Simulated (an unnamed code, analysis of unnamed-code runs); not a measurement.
# V_Cl in monolayer HfNCl: energy, spin and levels, part 2 of 2

Question: what does V_Cl cost in monolayer HfNCl, which spin state does it take, and where do its states lie against the vacuum level? Model: a cell of 54 host atoms with 1 Cl taken out, with vacuum above and below.

unnamed code; plane-wave PAW DFT, PBEsol; supercells relaxed in a periodic cell with vacuum, the primitive cell and the final single points with the Coulomb interaction cut along the normal.

So far. Step 4 (Band edges against the vacuum level): The band edges were searched for over the zone, on the density of this mesh. The valence top lies 6.67 eV and the conduction bottom 4.33 eV below the vacuum level: a gap of 2.34 eV. Step 5 (Relaxing the neutral defect): With the common shift of the atoms taken out, the largest displacement is 0.12 Å, and the sheet with its defect is 0.03 Å thicker than the perfect one.

**6. Energies and states on the vacuum scale**

Single points with the cut-off give energies without the images along the normal, and levels against the vacuum; the images in the plane remain.

The cell differs from the one that the last finished run ended in (c 20.000 → 39.000 Å).

q0_M1.point.pbesol/input.yaml

```yaml
crystal:
  lattice:
    - [10.67511896, -8.6e-07, 0.0]
    - [-5.33755873, 9.24492464, 0.0]
    - [0.0, 0.0, 39.0]
  atoms:
    - { symbol: Hf, position: [0.11248911, 0.22321502, 0.53229586] }
    - { symbol: Hf, position: [0.22356053, 0.11282781, 0.46735445] }
    - { symbol: "N", position: [0.10932084, 0.22260005, 0.47732561] }
    - { symbol: "N", position: [0.22195165, 0.11052934, 0.52259681] }
    - { symbol: Cl, position: [0.33379503, 4.968e-05, 0.42126569] }
    - { symbol: Cl, position: [0.3337222, 9.421e-05, 0.57965378] }
    - { symbol: Hf, position: [0.11060559, 0.55564284, 0.5322806] }
    - { symbol: Hf, position: [0.22513434, 0.44496009, 0.46633877] }
    - { symbol: "N", position: [0.11124568, 0.55312273, 0.47729658] }
    - { symbol: "N", position: [0.22472299, 0.44685122, 0.5211524] }
    - { symbol: Cl, position: [0.33773315, 0.33502463, 0.42068689] }
    - { symbol: Cl, position: [0.33317453, 0.33508714, 0.57911812] }
    - { symbol: Hf, position: [0.11253643, 0.8889735, 0.53389518] }
    - { symbol: Hf, position: [0.22102017, 0.77713817, 0.46735822] }
    - { symbol: "N", position: [0.11782101, 0.89359444, 0.47887222] }
    - { symbol: "N", position: [0.22329439, 0.77778237, 0.52260114] }
    - { symbol: Cl, position: [0.33767848, 0.66940146, 0.420974] }
    - { symbol: Cl, position: [0.33308287, 0.66468539, 0.57897938] }
    - { symbol: Hf, position: [0.44389242, 0.22129462, 0.53389599] }
    - { symbol: Hf, position: [0.5567051, 0.11027215, 0.46735754] }
    - { symbol: "N", position: [0.44322925, 0.21600695, 0.47887528] }
    - { symbol: "N", position: [0.55607049, 0.11188827, 0.52260445] }
    - { symbol: Cl, position: [0.66458755, -0.00414913, 0.42067736] }
    - { symbol: Cl, position: [0.66939377, 0.00056531, 0.57911407] }
    - { symbol: Hf, position: [0.44453314, 0.55482504, 0.53290955] }
    - { symbol: Hf, position: [0.55055596, 0.43584308, 0.46885361] }
    - { symbol: "N", position: [0.45450051, 0.5618665, 0.47611554] }
    - { symbol: "N", position: [0.55659389, 0.44400027, 0.52262774] }
    - { symbol: Cl, position: [0.66447897, 0.3348404, 0.42096753] }
    - { symbol: Cl, position: [0.66926779, 0.33477516, 0.57898166] }
    - { symbol: Hf, position: [0.44488522, 0.889931, 0.53389544] }
    - { symbol: Hf, position: [0.55274831, 0.78328291, 0.46883232] }
    - { symbol: "N", position: [0.44024433, 0.89060887, 0.47888424] }
    - { symbol: "N", position: [0.55486392, 0.77722386, 0.52260836] }
    - { symbol: Cl, position: [0.66703193, 0.66675509, 0.5787001] }
    - { symbol: Hf, position: [0.77820431, 0.22135033, 0.5322717] }
    - { symbol: Hf, position: [0.88731964, 0.10870475, 0.46633219] }
    - { symbol: "N", position: [0.78072632, 0.22452989, 0.47728255] }
    - { symbol: "N", position: [0.88955162, 0.10911111, 0.52114115] }
    - { symbol: Cl, position: [0.99924446, -0.00361254, 0.42097747] }
    - { symbol: Cl, position: [0.99913131, 0.00089221, 0.57898039] }
    - { symbol: Hf, position: [0.77902486, 0.55608397, 0.53292586] }
    - { symbol: Hf, position: [0.88885935, 0.44656898, 0.46633213] }
    - { symbol: "N", position: [0.77195182, 0.55901777, 0.47614277] }
    - { symbol: "N", position: [0.88700726, 0.44426357, 0.52113332] }
    - { symbol: Cl, position: [1.00054556, 0.33338632, 0.42069321] }
    - { symbol: Cl, position: [1.00037877, 0.33340514, 0.57762572] }
    - { symbol: Hf, position: [0.77771803, 0.88930809, 0.53290941] }
    - { symbol: Hf, position: [0.8979712, 0.78108021, 0.46886198] }
    - { symbol: "N", position: [0.77482349, 0.87933286, 0.47611504] }
    - { symbol: "N", position: [0.88982256, 0.77897145, 0.5226344] }
    - { symbol: Cl, position: [0.99858557, 0.66914281, 0.42067805] }
    - { symbol: Cl, position: [0.99871332, 0.66438748, 0.57912116] }
  periodic: [true, true, false]
basis:
  ecutwfc: 420
  xc_grid: 2
hamiltonian:
  xc: pbesol
kpoints:
  mp_grid: { grid: [1, 1, 1] }
magnetization:
  spin_polarized: true
  initial_magnetization: 1
  spin_locking: { lock_magnetization: hard }
scf:
  occupations: { method: fixed }
  max_iter: 100
output:
  forces: true
  eigenvalues: true
  eigenstates: { localisation: true }
  populations: true
  band_densities: [{ bands: [v1, v1] }, { bands: [c1, c1] }]
  write_density: true
  write_potential: true
  volumetric_format: npy
checkpoint:
  write: "../q0_M1.point.pbesol.run"
  compress: false
  write_wavefunctions: false
  write_every: 100000
```

On the command line:

```
$ dft run input.yaml --threads 4 --pin off --max-ram 10362MiB --backend cpu --events-out ev --progress --plain --runs-dir out
```

It took 6.7 min on 4 threads of Arm Neoverse N1, shared host; peak memory 7.5 GiB; 26 min of CPU time.

With the cut-off the largest force on the relaxed structure is 0.029 eV/Å, so the structure stays at rest.

States next to the filling edge at the first k-point, on the run's own zero (eigenstates.tsv). The participation number counts the atoms that a state is spread over, of 53; bands count from 0.

```tsv
spin	band	energy (eV)	occupation	participation	largest share on	share
down	332	-7.190	1.00	29.0	N28	0.07
down	333	-7.151	1.00	22.0	N22	0.10
down	334	-7.150	1.00	21.9	N4	0.13
down	335	-6.864	1.00	25.4	N4	0.06
down	336	-6.794	1.00	24.9	N15	0.06
down	337	-6.659	1.00	30.1	N4	0.05
down	338	-4.508	0.00	39.7	Hf26	0.04
down	339	-4.202	0.00	40.2	Hf26	0.04
down	340	-3.590	0.00	19.4	Hf26	0.10
down	341	-3.127	0.00	31.2	Hf32	0.05
down	342	-3.127	0.00	31.2	Hf2	0.05
up	333	-7.159	1.00	22.3	N22	0.10
up	334	-7.159	1.00	22.2	N4	0.13
up	335	-6.878	1.00	25.6	N4	0.06
up	336	-6.815	1.00	25.2	N15	0.06
up	337	-6.666	1.00	30.2	N4	0.05
up	338	-4.625	1.00	39.6	Hf26	0.04
up	339	-4.225	0.00	40.2	Hf26	0.04
up	340	-3.607	0.00	19.5	Hf26	0.10
up	341	-3.156	0.00	31.1	Hf14	0.05
up	342	-3.156	0.00	31.1	Hf2	0.05
up	343	-3.113	0.00	33.2	Hf13	0.05
```

Under PBEsol at the zone centre alone, the highest filled state is spin up, spread over 40 of 53 atoms, and the lowest empty one, 0.12 eV above it, is spin down, spread over 40 of 53 atoms.

Löwdin populations of the atoms near the centre, and their excess over far atoms of the same element, which can also hold differences between inequivalent host sites (the log counts sites from 0):

```tsv
atom	distance from the centre (Å)	electrons	excess
Hf32	2.84	25.027	0.011
Hf26	2.84	25.027	0.011
Hf49	2.84	25.027	0.011
N27	2.91	5.684	0.019
N50	2.92	5.684	0.019
N44	2.92	5.684	0.018
Cl23	3.53	7.252	0.011
Cl11	3.53	7.252	0.011
```

The atoms' spheres hold 0.41 of the 1 μB, none over 0.02 μB.

Spin density in the ca plane at fractional y = 0.667, through the centre, with atoms of Cl within 0.45 Å of it.

Values in units of 1e-2 e/Å³, 13 rows by 16 columns, each cell a mean:
```
0.0 0.0 0.0 0.0 0.0 0.0 0.1 0.3 0.1 0.3 1.1 0.7 0.3 0.1 0.1 0.1
0.0 0.0 0.0 0.0 0.0 0.0 0.0 0.0 0.0 0.1 0.2 0.1 0.1 0.1 0.0 0.0
0.0 0.0 0.0 0.0 0.0 0.0 0.0 0.0 0.0 0.4 0.2 0.2 0.6 0.1 0.0 0.0
0.0 0.0 0.0 0.0 0.0 0.0 0.0 0.0 0.0 0.0 0.0 0.0 0.1 0.0 0.0 0.0
0.0 0.0 0.0 0.0 0.0 0.0 0.0 0.0 0.0 0.0 0.0 0.0 0.0 0.0 0.0 0.0
0.0 0.0 0.0 0.0 0.0 0.0 0.0 0.0 0.0 0.1 0.1 0.0 0.2 0.1 0.0 0.0
0.0 0.0 0.0 0.0 0.0 0.0 0.0 0.0 0.0 0.6 0.3 0.1 0.8 0.2 0.0 0.0
0.0 0.0 0.0 0.0 0.0 0.0 0.0 0.0 0.0 0.1 0.2 0.1 0.0 0.0 0.0 0.0
0.0 0.0 0.0 0.0 0.0 0.0 0.0 0.1 0.1 0.1 0.4 0.2 0.1 0.0 0.1 0.0
0.0 0.0 0.0 0.0 0.0 0.0 0.0 0.0 0.0 0.2 0.4 0.2 0.2 0.0 0.0 0.0
0.0 0.0 0.0 0.0 0.0 0.0 0.0 0.0 0.0 0.2 0.2 0.1 0.2 0.0 0.0 0.0
0.0 0.0 0.0 0.0 0.0 0.0 0.0 0.0 0.0 0.2 0.4 0.3 0.2 0.0 0.0 0.0
0.0 0.0 0.0 0.0 0.0 0.0 0.1 0.3 0.2 0.3 1.1 0.8 0.4 0.1 0.2 0.1
```
Columns run along c (16.0 Å, from fractional 0.22 to 0.63 of the cell), rows up along a (10.7 Å). Atoms in or near the plane, at fractional coordinates: Cl at (0.42, 0.34), Cl at (0.58, 0.33), Cl at (0.58, 0.67), Cl at (0.42, 0.00), Cl at (0.58, 0.00).

Electrostatic potential energy in the ca plane at fractional y = 0.667, through the centre, with atoms of Cl within 0.45 Å of it. With pseudopotentials it is smooth inside the atoms' cores, unlike the true potential.

Ten even steps from '0' (-45 eV) to '9' (0 eV), each cell a mean:
```
99999999999999999998300058889999999883001699
99999999999999999999743588888899888887546899
99999999999999999999998888777888877788899999
99999999999999999999999987667888766678999999
99999999999999999999999988777888766788999999
99999999999999999999999988888899887888778999
99999999999999999999999999999999988885113799
99999999999999999999999999999999999972000599
99999999999999999999999999999999999873001699
99999999999999999999999998888999888887446899
99999999999999999999999988878898877788899999
99999999999999999999999988767888766788999999
99999999999999999999999988767888776788999999
99999999999999999999977888888898888888778999
99999999999999999998610278888999988885113799
99999999999999999998200048999999999972000599
99999999999999999998400158999999999983001699
99999999999999999999854688888999888887546899
99999999999999999999999988777888877788999999
99999999999999999999999987666888766788999999
99999999999999999999999987667888766788999999
99999999999999999999988888878898887888878999
99999999999999999999621378888999988885213799
99999999999999999998200058999999999972000599
```
Columns run along c (16.0 Å, from fractional 0.22 to 0.63 of the cell; values clipped at the 3rd and 97th percentile), rows up along a (10.7 Å). Atoms in or near the plane, at fractional coordinates: Cl at (0.42, 0.34), Cl at (0.58, 0.33), Cl at (0.58, 0.67), Cl at (0.42, 0.00), Cl at (0.58, 0.00).

Valence density in the ca plane at fractional y = 0.667, through the centre, with atoms of Cl within 0.45 Å of it. It is the smooth field of the valence electrons, not physical close to the nuclei.

Ten even steps from '0' (0.0 e/Å³) to '9' (1.6 e/Å³), each cell a mean:
```
00000000000000000002796952000000000138979510
00000000000000000001367531110000000113675200
00000000000000000000012111122111122111111000
00000000000000000000000001243211244210000000
00000000000000000000000001233211233210000000
00000000000000000000000000111100111112332100
00000000000000000000000000000000000126997310
00000000000000000000000000000000000139639610
00000000000000000000000000000000000138979510
00000000000000000000000000000000000114674200
00000000000000000000000000122111122111111000
00000000000000000000000001244211244210000000
00000000000000000000000001233211233210000000
00000000000000000000134311111100111112332100
00000000000000000001599841000000000125997310
00000000000000000003872962000000000139739610
00000000000000000002798952000000000138979510
00000000000000000001256521000000000113674200
00000000000000000000011111122111122111111000
00000000000000000000000001343211244200000000
00000000000000000000000001233111233210000000
00000000000000000000123211111100111112332100
00000000000000000001589731000000000125997310
00000000000000000003873962000000000138739610
```
Columns run along c (16.0 Å, from fractional 0.22 to 0.63 of the cell), rows up along a (10.7 Å). Atoms in or near the plane, at fractional coordinates: Cl at (0.42, 0.34), Cl at (0.58, 0.33), Cl at (0.58, 0.67), Cl at (0.42, 0.00), Cl at (0.58, 0.00).

Formation energy from total energies, with Cl (Cl2 molecule) as references:

```tsv
total moment (μB)	formation energy (eV)
1	3.42
```

**7. What came out**

```json
{"valence top of the perfect sheet below vacuum": "6.67 eV", "gap of the perfect sheet (PBEsol)": "2.34 eV", "largest displacement, common shift taken out": "0.12 Å", "atoms nearest to the centre": "Hf 2.84, Hf 2.84, Hf 2.84, N 2.91, N 2.92, N 2.92 Å", "formation energy, elements as references (PBEsol)": "3.42 eV", "moment of the lowest state among those obtained": "1 μB", "levels over 0.1 eV inside the gap, on about a quarter of the atoms or fewer": "0", "further levels over 0.1 eV inside the gap, spread wider": "2"}
```

Under PBEsol the neutral defect costs 3.42 eV against the perfect sheet and the elements' reference phases, with the moment held at 1 μB, the only one obtained. At the first k-point no level inside the gap and clear of its edges is confined to about a quarter of the atoms or fewer. 2 more levels lie inside the gap, spread over more atoms. At the first k-point spread-out states at the conduction bottom hold 1.0 electrons: the defect gives electrons to the sheet's band, as a shallow donor does. The held moment may then belong to band states. The energy depends on the cell's size and k-points through band filling. Limits: the images lie 10.7 Å apart in the plane; semilocal functionals make the gap too small and spread bound carriers; Kohn–Sham levels are not transition levels, and excitons, strong in sheets, are left out; spin–orbit coupling, which matters for the heavy atoms here, is left out; the binding of the gas molecule that sets a chemical potential is uncorrected; a free-standing sheet, no substrate.

[Logs are printed without paths, hosts, clocks, repeated set-up lines and the standing remarks that a program may print on its own settings, such as how far it seeks lower states.]

[Hosts, paths, dates, database ids (printed as entryN), source tags and the programs' standing remarks are cut or masked in the printed files.]

[Maps of the electrostatic potential energy from the unnamed code leave out the sawtooth potential of an applied field or a dipole correction, so their vacuum need not be flat.]
